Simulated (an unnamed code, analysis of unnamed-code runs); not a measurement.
# KPF6 (R-3): the host for defect calculations

Aim: the runs on the perfect crystal KPF6 (R-3) that a defect calculation needs first.

Method: plane-wave PAW DFT, PBEsol; single point of the host's primitive cell on a dense mesh, in the first sound run; inputs show where later runs differ, in the unnamed code.

**1. Starting point**

The structure is trigonal, space group R-3 (No. 148). Conventional cell: a = 7.306 Å, b = 7.306 Å, c = 7.076 Å, α = 90.00°, β = 90.00°, γ = 120.00°. K has 12 F at 2.91 Å nearest. Nearest to P lie 6 F at 1.63 Å. Nearest to F lie 1 P at 1.63 Å and 2 K at 2.91 Å. Farther neighbours and most contacts between anions are not listed.

**2. Primitive cell on a dense mesh**

A dense mesh gives the host's converged energy, against which the supercell's sampling is tested.

Input file dense/input.yaml:

```yaml
crystal:
  lattice:
    - [3.6529428032, 2.1090275107, 2.3586956898]
    - [-3.6529428032, 2.1090275107, 2.3586956898]
    - [0.0, -4.2180550215, 2.3586956898]
  atoms:
    - { symbol: K, position: [0.5, 0.5, 0.5] }
    - { symbol: P, position: [1.0, 0.0, 0.0] }
    - { symbol: F, position: [0.2489950545, 0.9250307762, 0.2268397991] }
    - { symbol: F, position: [0.2268397991, 0.2489950545, 0.9250307762] }
    - { symbol: F, position: [0.0749692238, 0.7731602009, 0.7510049455] }
    - { symbol: F, position: [0.7731602009, 0.7510049455, 0.0749692238] }
    - { symbol: F, position: [0.7510049455, 0.0749692238, 0.7731602009] }
    - { symbol: F, position: [0.9250307762, 0.2268397991, 0.2489950545] }
basis:
  ecutwfc: 420
  xc_grid: 2
hamiltonian:
  xc: pbesol
kpoints:
  mp_grid: { grid: [6, 6, 6] }
scf:
  occupations: { method: fermi_dirac, width: 0.01 }
  max_iter: 80
```

Command:

```
$ dft run input.yaml --threads 4 --pin off --max-ram 15073MiB --backend cpu --events-out ev --progress --plain --runs-dir out
```

Numbers of over 12 decimals in the logs are rounded to 6 here.

Log:

```text
Engine: dft, aarch64-unknown-linux-gnu
Pseudopotentials: kind: paw
Pseudopotential: K, paw, valence charge 9, recommended cutoff 420 eV (normal), K.paw
Pseudopotential: P, paw, valence charge 5, recommended cutoff 420 eV (normal), P.paw
Pseudopotential: F, paw, valence charge 7, recommended cutoff 420 eV (normal), F.paw
Functional definition: PBEsol
  exchange = pbesol_x
  correlation = pbesol_c
Crystal: 8 atoms, lattice volume = 109.031 Å³
Basis set: ecut = 420 eV, 2107 PW (Γ), exchange–correlation on 72×72×72 points (8 copies of the dense FFT grid, shifted against one another)
Bands: 36, of which v1, the nominal top of the filled ones, is band 28 counted from 1 (27 counted from 0)
Symmetry: 6 space group operations
Space group: R-3 (ITA 148), of the structure as read, at distance tolerance 4.8e-5 Å
k-points: 40 of 216
Non-local potential: K, projectors of the file, l = 0: 3, l = 1: 2, l = 2: 2
Non-local potential: P, projectors of the file, l = 0: 2, l = 1: 2, l = 2: 2
Non-local potential: F, projectors of the file, l = 0: 2, l = 1: 2, l = 2: 1
PAW form: soft (Blöchl's): semilocal exchange-correlation on the pseudo side does not see the compensation charge
PAW frozen core: K, regenerated for the run's functional, and the local potential with it (the file was generated under x = pbe(κ = 0.804, μ = 0.219515), c = pbe(β = 0.066725))
PAW frozen core: P, regenerated for the run's functional, and the local potential with it (the file was generated under x = pbe(κ = 0.804, μ = 0.219515), c = pbe(β = 0.066725))
PAW frozen core: F, regenerated for the run's functional, and the local potential with it (the file was generated under x = pbe(κ = 0.804, μ = 0.219515), c = pbe(β = 0.066725))
PAW one-centre angular grid: K, 110 points (default); XC on 64 Gauss nodes
PAW one-centre angular grid: P, 110 points (default); XC on 64 Gauss nodes
PAW one-centre angular grid: F, 110 points (default); XC on 64 Gauss nodes
Initial density: superposition of atomic densities (neutral atoms: chi_scale 0, normalization atom), corrected by the library's trained network
Initial wavefunctions: pseudopotential atomic-orbital guess
Functional: x = pbesol(κ = 0.804, μ = 0.123457), c = pbesol(β = 0.046)
SCF iter   1: F=—  HF=-7064.727854 eV  |F-HF|=—  |Δ(HF+E_count)|=         —  Δρ=1.23e-2  dr2=9.52e-2  ethr=1.77e-3  ⟨swp⟩=8.2  Hψ=7624  notcnv=0
preconditioner: auto → Resta (q_TF=auto, 2.442 Å⁻¹)  ε∞=2.8  [insulator: Δε(μ)=7.113 eV  Ē_g=19.678 eV  σ=0.010 eV  W_gap=1.00  n_scr=24 (ndim 8)  ℏωp=26.6 eV  f_vac=0.187  D(μ)=0.00/eV (n_scr^D=0)  ε∞_Penn≈2.8]
SCF iter   2: F=—  HF=-7064.697170 eV  |F-HF|=—  |Δ(HF+E_count)|=   3.07e-2  Δρ=1.66e-3  dr2=1.05e-3  ethr=1.70e-4  ⟨swp⟩=3.0  Hψ=3121  notcnv=0  defer=79
SCF iter   3: F=—  HF=-7064.697299 eV  |F-HF|=—  |Δ(HF+E_count)|=   1.29e-4  Δρ=8.07e-4  dr2=3.73e-4  ethr=1.88e-6  ⟨swp⟩=2.3  Hψ=2378  notcnv=0  defer=39
automatic band count: iteration 3 solves 35 bands in place of 36: the levels show a gap, and the empty bands left out lie too high to hold charge; the band table lists the bands solved (type scf.n_extra_bands for more)
SCF iter   4: F=—  HF=-7064.697414 eV  |F-HF|=—  |Δ(HF+E_count)|=   1.15e-4  Δρ=3.57e-4  dr2=6.40e-5  ethr=6.65e-7  ⟨swp⟩=2.1  Hψ=2272  notcnv=0  defer=39
SCF iter   5: F=—  HF=-7064.697429 eV  |F-HF|=—  |Δ(HF+E_count)|=   1.52e-5  Δρ=8.14e-5  dr2=3.10e-6  ethr=1.14e-7  ⟨swp⟩=2.0  Hψ=2368  notcnv=0  defer=39
SCF iter   6: F=-7064.697430 eV  HF=-7064.697430 eV  |F-HF|=2.91e-9  |Δ(HF+E_count)|=   1.16e-6  Δρ=8.24e-6  dr2=5.41e-8  ethr=1.95e-10  ⟨swp⟩=2.0  Hψ=4860  notcnv=0
SCF 1 converged in 6 iterations: F = -7064.697430 eV  dr2 = 5.41e-8
  greatest PAW one-centre occupation: 0.986 electrons in one spin orbital (limit 2), on the K atom at site 0 (counted from 0), in its partial waves of l = 0
SCF converged after 6 iterations
Free energy (F): -7064.697430 eV
Harris-Foulkes:  -7064.697430 eV  (|F-HF|=2.91e-9)
Internal energy: -7064.697430 eV  (E = F + TS)
E sigma→0 (E₀):  -7064.697430 eV
Fermi energy:    4.118013 eV
--- Per-component energies (eV) ---
  E_band       = -435.486806
  E_kinetic    = 1576.883926
  E_local      = -4759.447151  (includes V_loc(G=0)·N_el)
  E_nonlocal   = 483.818770
  E_hartree    = 1766.044384
  E_xc         = -668.736015
  E_vxc        = -836.125007  (∫ρ·V_xc dr)
  E_paw        = -2478.235229  (= ΣΔE_a)
  E_vpaw       = -432.730978  (= ΣTr[D̂ρ^β])
  E_aug_tail   = 0.012407  (compensation charges beyond the density's cutoff)
  E_ewald      = -2985.447160
  E_core_change = 0.408637  (= ΣΔE_core)
  E_smearing   = -0.000000  (= −TS)
  E_closure    = 0.000000  (closes the sum)
  Σ components = -7064.697430   (vs F -7064.697430, Δ=0.00e0)
```

Run time: 2 s. Hardware: 4 threads of Arm Neoverse V1, shared host; peak memory 0.45 GiB.

**3. Self-consistent run**

This step: plane-wave PAW DFT, PBEsol; single point of the defect-free supercell, a test of its k-points (unnamed code).

System of this step: KPF6 (R-3). The cell holds 144 atoms: 18 K, 18 P and 108 F. Its edges and angles: a = 12.654 Å, b = 12.654 Å, c = 14.152 Å, α = 90.0°, β = 90.0°, γ = 120.0°.

Input file pristine.sampling/input.yaml:

```yaml
crystal:
  lattice:
    - [10.9588284095, 6.3270825322, 0.0]
    - [-10.9588284095, 6.3270825322, 0.0]
    - [0.0, 0.0, 14.1521741386]
  atoms:
    - { symbol: K, position: [0.0, 0.0, 0.25] }
    - { symbol: K, position: [0.0, 0.3333333333, 0.4166666666] }
    - { symbol: K, position: [0.0, 0.6666666667, 0.0833333334] }
    - { symbol: K, position: [0.3333333333, 0.0, 0.4166666666] }
    - { symbol: K, position: [0.3333333333, 0.3333333333, 0.0833333334] }
    - { symbol: K, position: [0.3333333333, 0.6666666667, 0.25] }
    - { symbol: K, position: [0.6666666667, 0.0, 0.0833333334] }
    - { symbol: K, position: [0.6666666667, 0.3333333333, 0.25] }
    - { symbol: K, position: [0.6666666667, 0.6666666667, 0.4166666666] }
    - { symbol: P, position: [0.0, 0.0, 0.0] }
    - { symbol: P, position: [0.0, 0.3333333333, 0.1666666666] }
    - { symbol: P, position: [0.0, 0.6666666667, 0.3333333334] }
    - { symbol: P, position: [0.3333333333, 0.0, 0.1666666666] }
    - { symbol: P, position: [0.3333333333, 0.3333333333, 0.3333333334] }
    - { symbol: P, position: [0.3333333333, 0.6666666667, 0.0] }
    - { symbol: P, position: [0.6666666667, 0.0, 0.3333333334] }
    - { symbol: P, position: [0.6666666667, 0.3333333333, 0.0] }
    - { symbol: P, position: [0.6666666667, 0.6666666667, 0.1666666666] }
    - { symbol: F, position: [0.0073850852, 0.2327303257, 0.233477605] }
    - { symbol: F, position: [0.0073850852, 0.5660636591, 0.4001442716] }
    - { symbol: F, position: [0.0073850852, 0.8993969924, 0.0668109383] }
    - { symbol: F, position: [0.3407184185, 0.2327303257, 0.4001442716] }
    - { symbol: F, position: [0.3407184185, 0.5660636591, 0.0668109383] }
    - { symbol: F, position: [0.3407184185, 0.8993969924, 0.233477605] }
    - { symbol: F, position: [0.6740517518, 0.2327303257, 0.0668109383] }
    - { symbol: F, position: [0.6740517518, 0.5660636591, 0.233477605] }
    - { symbol: F, position: [0.6740517518, 0.8993969924, 0.4001442716] }
    - { symbol: F, position: [0.1006030076, 0.1079880928, 0.0668109383] }
    - { symbol: F, position: [0.1006030076, 0.4413214261, 0.233477605] }
    - { symbol: F, position: [0.1006030076, 0.7746547594, 0.4001442716] }
[... 108 atom lines left out ...]
    - { symbol: F, position: [0.5586785739, 0.3259482482, 0.5668109383] }
    - { symbol: F, position: [0.5586785739, 0.6592815815, 0.733477605] }
    - { symbol: F, position: [0.5586785739, 0.9926149148, 0.9001442716] }
    - { symbol: F, position: [0.8920119072, 0.3259482482, 0.733477605] }
    - { symbol: F, position: [0.8920119072, 0.6592815815, 0.9001442716] }
    - { symbol: F, position: [0.8920119072, 0.9926149148, 0.5668109383] }
basis:
  ecutwfc: 420
  xc_grid: 2
hamiltonian:
  xc: pbesol
kpoints:
  mp_grid: { grid: [1, 1, 1] }
scf:
  occupations: { method: fermi_dirac, width: 0.01 }
  max_iter: 80
```

Log:

```text
[...]
Crystal: 144 atoms, lattice volume = 1962.550 Å³
Basis set: ecut = 420 eV, 38339 PW (Γ), exchange–correlation on 180×180×192 points (8 copies of the dense FFT grid, shifted against one another)
Bands: 648, of which v1, the nominal top of the filled ones, is band 504 counted from 1 (503 counted from 0)
Symmetry: 108 space group operations
[...]
k-points: 1
[...]
SCF iter   1: F=—  HF=-127165.084669 eV  |F-HF|=—  |Δ(HF+E_count)|=         —  Δρ=1.24e-2  dr2=1.72e0  ethr=1.77e-3  ⟨swp⟩=7.0  Hψ=3049  notcnv=0  defer=101
[...]
SCF iter   6: F=-127164.530017 eV  HF=-127164.530017 eV  |F-HF|=2.75e-7  |Δ(HF+E_count)|=   1.59e-5  Δρ=6.73e-6  dr2=8.25e-7  ethr=9.92e-11  ⟨swp⟩=3.0  Hψ=2131  notcnv=0
SCF 1 converged in 6 iterations: F = -127164.530017 eV  dr2 = 8.25e-7
[...]
SCF converged after 6 iterations
Free energy (F): -127164.530017 eV
[...]
Internal energy: -127164.530017 eV  (E = F + TS)
E sigma→0 (E₀):  -127164.530017 eV
Fermi energy:    4.117595 eV
[...]
```

The job ended after 35 s (4 threads; peak memory 3.1 GiB).

This step gave:

```yaml
energy_over_dense_mesh: 1.65e-4 eV/atom
```

(Continued in part 2 of 3.)

[Logs are printed without paths, hosts, clocks, repeated set-up lines and the standing remarks that a program may print on its own settings, such as how far it seeks lower states.]

[Hosts, paths, dates, database ids (printed as entryN), source tags and the programs' standing remarks are cut or masked in the printed files.]

[Runs of the host that timed out are not shown.]

[For some hosts the program warned that the k-mesh of the response run may be too coarse for force constants and the static dielectric constant; such warnings are not always shown.]
